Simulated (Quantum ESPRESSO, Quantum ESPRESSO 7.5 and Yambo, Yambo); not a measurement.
**Sr2TaGaO6 (I4/m): G0W0 with Yambo, start to end**

Aim: the G0W0 gap of Sr2TaGaO6 (I4/m) on LDA, step by step.

Method: LDA and many-body steps on it, plane waves, in Quantum ESPRESSO 7.5 and Yambo 5.3.0.

## Step 1: The structure

It takes space group I4/m (No. 87, tetragonal). The conventional cell has a = 5.575 Å, b = 5.575 Å, c = 7.895 Å, α = 90.00°, β = 90.00°, γ = 90.00°. Sr has 12 O at 2.70 to 2.89 Å nearest. Nearest to Ta lie 6 O at 1.97 to 1.98 Å. Nearest to Ga lie 6 O at 1.97 to 1.98 Å. Nearest to O lie 1 Ga at 1.97 Å and 1 Ta at 1.97 Å and 4 Sr at 2.79 Å. Nearest to O lie 1 Ga at 1.98 Å and 1 Ta at 1.98 Å and 4 Sr at 2.70 to 2.89 Å. Farther neighbours and most contacts between anions are not listed.

Structure file:

```cif
data_structure
_symmetry_space_group_name_H-M 'I4/m'
_symmetry_Int_Tables_number 87
_cell_length_a 5.5754
_cell_length_b 5.5754
_cell_length_c 7.8949
_cell_angle_alpha 90.000
_cell_angle_beta 90.000
_cell_angle_gamma 90.000
_cell_volume 245.41
loop_
_atom_site_label
_atom_site_type_symbol
_atom_site_symmetry_multiplicity
_atom_site_Wyckoff_symbol
_atom_site_fract_x
_atom_site_fract_y
_atom_site_fract_z
_atom_site_occupancy
Sr1 Sr 4 d 0.00000 0.50000 0.25000 1
Ta1 Ta 2 b 0.50000 0.50000 0.00000 1
Ga1 Ga 2 a 0.00000 0.00000 0.00000 1
O1 O 4 e 0.00000 0.00000 0.24990 1
O2 O 8 h 0.26710 0.23270 0.00000 1
```

The cell and positions come from the Crystallography Open Database and are kept as given unless a step says otherwise. Spin-orbit coupling is left out unless a step names it.

## Step 2: Ground state

This step: Quantum ESPRESSO 7.5; DFT, LDA, plane waves, norm-conserving pseudopotentials.

The ground-state density comes first.

File pw.in:

```
&control
  calculation = 'scf'
  prefix = 'x'
  outdir = 'o'
  pseudo_dir = 'pseudo'
  tprnfor = .true.
  tstress = .true.
/
&system
  ibrav = 0
  nat = 10
  ntyp = 4
  ecutwfc = 104.0
  nbnd = 54
  force_symmorphic = .true.
/
&electrons
  conv_thr = 1e-10
  electron_maxstep = 80
  mixing_beta = 0.5
/
ATOMIC_SPECIES
  Sr 87.62 Sr.upf
  Ta 180.95 Ta.upf
  Ga 69.723 Ga.upf
  O 15.999 O.upf
CELL_PARAMETERS angstrom
  -2.7876950000 2.7876950000 3.9474500000
  2.7876950000 -2.7876950000 3.9474500000
  2.7876950000 2.7876950000 -3.9474500000
ATOMIC_POSITIONS crystal
  Sr 0.7500000000 0.2500000000 0.5000000000
  Sr 0.2500000000 0.7500000000 0.5000000000
  Ta 0.5000000000 0.5000000000 0.0000000000
  Ga 0.0000000000 0.0000000000 0.0000000000
  O 0.2499000000 0.2499000000 0.0000000000
  O 0.7501000000 0.7501000000 0.0000000000
  O 0.2327000000 0.2671000000 0.4998000000
  O 0.2671000000 0.7673000000 0.0344000000
  O 0.7673000000 0.7329000000 0.5002000000
  O 0.7329000000 0.2327000000 0.9656000000
K_POINTS automatic
  6 6 6 0 0 0
```

On the command line:

```
> OMP_NUM_THREADS=1 mpirun -n 8 pw.x -nk 8 -in pw.in > pw.out
```

Output:

```text
Program PWSCF v.7.5 starts

     This program is part of the open-source Quantum ESPRESSO suite
     for quantum simulation of materials; please cite
         "P. Giannozzi et al., J. Phys.:Condens. Matter 21 395502 (2009);
         "P. Giannozzi et al., J. Phys.:Condens. Matter 29 465901 (2017);
         "P. Giannozzi et al., J. Chem. Phys. 152 154105 (2020);
     in publications or presentations arising from this work. More details at
     Message from routine setup:
     using ibrav=0 with symmetry is DISCOURAGED, use correct ibrav instead

     G-vector sticks info

     bravais-lattice index     =            0
     lattice parameter (alat)  =      10.5427  a.u.
     unit-cell volume          =     828.0637 (a.u.)^3
     number of atoms/cell      =           10
     number of atomic types    =            4
     number of electrons       =        90.00
     number of Kohn-Sham states=           54
     kinetic-energy cutoff     =     104.0000  Ry
     charge density cutoff     =     416.0000  Ry
     scf convergence threshold =      1.0E-10
     mixing beta               =       0.5000
     number of iterations used =            8  plain     mixing
     Exchange-correlation= SLA  PW   NOGX NOGC
                           (   1   4   0   0   0   0   0)

     celldm(1)=  10.542716  celldm(2)=   0.000000  celldm(3)=   0.000000
     celldm(4)=   0.000000  celldm(5)=   0.000000  celldm(6)=   0.000000

     crystal axes: (cart. coord. in units of alat)
               a(1) = (  -0.499680   0.499680   0.707560 )
               a(2) = (   0.499680  -0.499680   0.707560 )
               a(3) = (   0.499680   0.499680  -0.707560 )

     reciprocal axes: (cart. coord. in units 2 pi/alat)
               b(1) = ( -0.000000  1.000641  0.706654 )
               b(2) = (  1.000641 -0.000000  0.706654 )
               b(3) = (  1.000641  1.000641  0.000000 )
     Pseudo is Norm-conserving + core correction, Zval = 10.0
     Generated using ONCVPSP code by D. R. Hamann
     Using radial grid of 1812 points,  6 beta functions with:
     Pseudo is Norm-conserving + core correction, Zval = 13.0
     Generated using ONCVPSP code by D. R. Hamann
     Using radial grid of 1432 points,  8 beta functions with:
     Pseudo is Norm-conserving + core correction, Zval = 21.0
     Generated using ONCVPSP code by D. R. Hamann
     Using radial grid of 1858 points,  6 beta functions with:
     Pseudo is Norm-conserving + core correction, Zval =  6.0
     Generated using ONCVPSP code by D. R. Hamann
     Using radial grid of  926 points,  5 beta functions with:
     Sr               10.00    87.62000     Sr( 1.00)
     Ta               13.00   180.95000     Ta( 1.00)
     Ga               21.00    69.72300     Ga( 1.00)
     O                 6.00    15.99900     O ( 1.00)

      8 Sym. Ops., with inversion, found

   Cartesian axes

     site n.     atom                  positions (alat units)
         1        Sr     tau(   1) = (   0.0000000   0.4996796   0.3537798  )
         2        Sr     tau(   2) = (   0.4996796  -0.0000000   0.3537798  )
         3        Ta     tau(   3) = (   0.0000000   0.0000000   0.7075596  )
         4        Ga     tau(   4) = (   0.0000000   0.0000000   0.0000000  )
         5        O      tau(   5) = (  -0.0000000   0.0000000   0.3536383  )
         6        O      tau(   6) = (   0.0000000  -0.0000000   1.0614809  )
         7        O      tau(   7) = (   0.2669289   0.2325509   0.0000000  )
         8        O      tau(   8) = (   0.2671287  -0.2327508   0.7075596  )
         9        O      tau(   9) = (   0.2327508   0.2671287   0.7075596  )
        10        O      tau(  10) = (   0.2325509   0.7324304  -0.0000000  )

     number of k points=    36
                       cart. coord. in units 2pi/alat
        k(    1) = (   0.0000000   0.0000000   0.0000000), wk =   0.0092593
        k(    2) = (   0.1667735   0.1667735   0.0000000), wk =   0.0370370
        k(    3) = (   0.3335471   0.3335471   0.0000000), wk =   0.0370370
        k(    4) = (  -0.5003206  -0.5003206   0.0000000), wk =   0.0185185
        k(    5) = (   0.1667735  -0.0000000   0.1177757), wk =   0.0740741
        k(    6) = (   0.3335471   0.1667735   0.1177757), wk =   0.0740741
        k(    7) = (   0.5003206   0.3335471   0.1177757), wk =   0.0740741
        k(    8) = (   0.3335471  -0.0000000   0.2355514), wk =   0.0740741
        k(    9) = (   0.5003206   0.1667735   0.2355514), wk =   0.0740741
        k(   10) = (   0.6670941   0.3335471   0.2355514), wk =   0.0740741
     [... 24 further rows ...]
        k(   35) = (  -0.3335471  -0.8338676   0.1177757), wk =   0.0740741
        k(   36) = (   0.5003206   0.1667735  -0.0000000), wk =   0.0370370

     Dense  grid:   118925 G-vectors     FFT dimensions: (  72,  72,  72)

     Initial potential from superposition of free atoms

     starting charge      89.9830, renormalised to      90.0000
     Starting wfcs are   57 randomized atomic wfcs

     per-process dynamical memory:   174.3 Mb

     Self-consistent Calculation

     iteration #  1     ecut=   104.00 Ry     beta= 0.50

     total energy              =    -961.65857872 Ry
     estimated scf accuracy    <       2.58012389 Ry

     iteration #  2     ecut=   104.00 Ry     beta= 0.50

     total energy              =    -962.38122052 Ry
     estimated scf accuracy    <       1.15048727 Ry

     iteration #  3     ecut=   104.00 Ry     beta= 0.50

     total energy              =    -962.60366394 Ry
     estimated scf accuracy    <       0.04996352 Ry

     iteration #  4     ecut=   104.00 Ry     beta= 0.50

     total energy              =    -962.60925761 Ry
     estimated scf accuracy    <       0.00811405 Ry

     iteration #  5     ecut=   104.00 Ry     beta= 0.50

     total energy              =    -962.61036653 Ry
     estimated scf accuracy    <       0.00177226 Ry

     iteration #  6     ecut=   104.00 Ry     beta= 0.50

     total energy              =    -962.61035743 Ry
     estimated scf accuracy    <       0.00024421 Ry

     iteration #  7     ecut=   104.00 Ry     beta= 0.50

     total energy              =    -962.61045967 Ry
     estimated scf accuracy    <       0.00009999 Ry

     iteration #  8     ecut=   104.00 Ry     beta= 0.50

     total energy              =    -962.61045600 Ry
     estimated scf accuracy    <       0.00002091 Ry

     iteration #  9     ecut=   104.00 Ry     beta= 0.50

     total energy              =    -962.61046062 Ry
     estimated scf accuracy    <       0.00000012 Ry

     iteration # 10     ecut=   104.00 Ry     beta= 0.50

     total energy              =    -962.61046071 Ry
     estimated scf accuracy    <       0.00000029 Ry

     iteration # 11     ecut=   104.00 Ry     beta= 0.50

     total energy              =    -962.61046068 Ry
     estimated scf accuracy    <       0.00000007 Ry

     iteration # 12     ecut=   104.00 Ry     beta= 0.50

     total energy              =    -962.61046070 Ry
     estimated scf accuracy    <          4.7E-09 Ry

     iteration # 13     ecut=   104.00 Ry     beta= 0.50

     total energy              =    -962.61046070 Ry
     estimated scf accuracy    <          2.1E-10 Ry

     iteration # 14     ecut=   104.00 Ry     beta= 0.50

     End of self-consistent calculation

          k = 0.0000 0.0000 0.0000 ( 14841 PWs)   bands (ev):

  -130.5158 -81.7383 -81.7383 -81.7380 -57.1446 -23.7873 -23.7817 -23.7817
   -22.4391 -22.3819  -7.4526  -6.3848  -6.3409  -5.8051  -5.8051  -5.7985
    -4.7456  -4.7456  -4.6718  -4.4648  -4.4462  -4.4462  -2.6203  -2.6203
    -2.6203  -2.4340  -2.4260   2.9928   6.4696   6.4696   6.4712   6.5327
     6.5363   6.5363   6.9359   6.9409   8.9024   8.9177   8.9177   9.4499
     9.4581   9.4581   9.9588  10.0413  10.0413  14.0285  14.0285  14.0576
    15.1468  15.3264  15.5148  16.7000  16.7150  16.7150

          k = 0.1668 0.1668 0.0000 ( 14796 PWs)   bands (ev):

  -130.5158 -81.7382 -81.7382 -81.7380 -57.1446 -23.7874 -23.7836 -23.7819
   -22.4316 -22.3862  -7.4402  -6.4217  -6.3389  -5.9967  -5.9613  -5.9400
    -4.6568  -4.5370  -4.4747  -4.4530  -4.4370  -4.3169  -2.6256  -2.6226
    -2.6222  -2.4318  -2.3432   3.2895   5.4738   6.2427   6.3941   6.3972
[...]
15.7052  15.7788  15.9478  16.8168  17.2030  17.2043

          k = 0.3335 0.3335 0.0000 ( 14812 PWs)   bands (ev):

[...]
-22.4167 -22.3947  -7.5110  -6.5693  -6.3255  -6.2138  -6.1907  -5.9666
    -4.4700  -4.4365  -4.4279  -4.2059  -4.1475  -4.0901  -2.6387  -2.6286
    -2.6282  -2.4310  -2.3662   3.3591   5.5678   5.7960   6.4583   6.4651
     6.8885   6.8962   6.9424   7.9082   8.2328   8.3058   8.4558   8.5359
     8.9116   8.9679   9.2559   9.2708   9.9947  14.1584  14.8473  14.9386
    15.7851  16.7173  16.8809  17.3610  18.0638  18.3827

          k =-0.5003-0.5003 0.0000 ( 14820 PWs)   bands (ev):

     [... further k-points ...]

     highest occupied, lowest unoccupied level (ev):    10.0413   14.0285

!    total energy              =    -962.61046070 Ry
     estimated scf accuracy    <          4.2E-11 Ry

     The total energy is the sum of the following terms:
     one-electron contribution =    -555.01616802 Ry
     hartree contribution      =     321.01684571 Ry
     xc contribution           =    -163.28767242 Ry
     ewald contribution        =    -565.32346597 Ry

     convergence has been achieved in  14 iterations

     Forces acting on atoms (cartesian axes, Ry/au):

     atom    1 type  1   force =    -0.00000000    0.00000000    0.00000000
     atom    2 type  1   force =     0.00000000    0.00000000   -0.00000000
     atom    3 type  2   force =    -0.00000000   -0.00000000   -0.00000000
     atom    4 type  3   force =    -0.00000000   -0.00000000   -0.00000000
     atom    5 type  4   force =    -0.00000000   -0.00000000    0.00888875
     atom    6 type  4   force =    -0.00000000   -0.00000000   -0.00888875
     atom    7 type  4   force =     0.00820054    0.00521576    0.00000000
     atom    8 type  4   force =    -0.00521576    0.00820054   -0.00000000
     atom    9 type  4   force =    -0.00820054   -0.00521576    0.00000000
     atom   10 type  4   force =     0.00521576   -0.00820054    0.00000000

     Total force =     0.023148     Total SCF correction =     0.000015

     Computing stress (Cartesian axis) and pressure

          total   stress  (Ry/bohr**3)                   (kbar)     P=      -81.75
  -0.00056093  -0.00000000  -0.00000000          -82.52       -0.00       -0.00
  -0.00000000  -0.00056093  -0.00000000           -0.00      -82.52       -0.00
  -0.00000000   0.00000000  -0.00054530           -0.00        0.00      -80.22

     XML data file, charge density, pseudopotentials, collected wavefunctions

=------------------------------------------------------------------------------=
   JOB DONE.
=------------------------------------------------------------------------------=
```

The job ended after 2 min (8 MPI ranks of Arm Neoverse V2, shared host; peak memory 2 GiB).

This step gave:

```
total energy               : -13096.9825 eV
gap                        : 3.987 eV
k of the valence top       : 0, 0, 0
k of the conduction bottom : 0, 0, 0
least direct gap           : 3.987 eV
pressure                   : -8.175 GPa
```

The gap is direct, at Γ.

With these pseudopotential files and this cutoff the stress is not reliable, so the pressure is no result.

(Continued in part 2 of 3.)

[Paths, hosts, dates, memory and timing lines, banners, echoed tables and standing remarks are left out of the program output.]

[Logs are printed without paths, hosts, clocks, repeated set-up lines and the standing remarks that a program may print on its own settings, such as how far it seeks lower states.]

[Runs of the session that timed out or met a known fault of the program may be left out.]

[Hosts, paths, dates, database ids (printed as entryN), source tags and the programs' standing remarks are cut or masked in the printed files.]
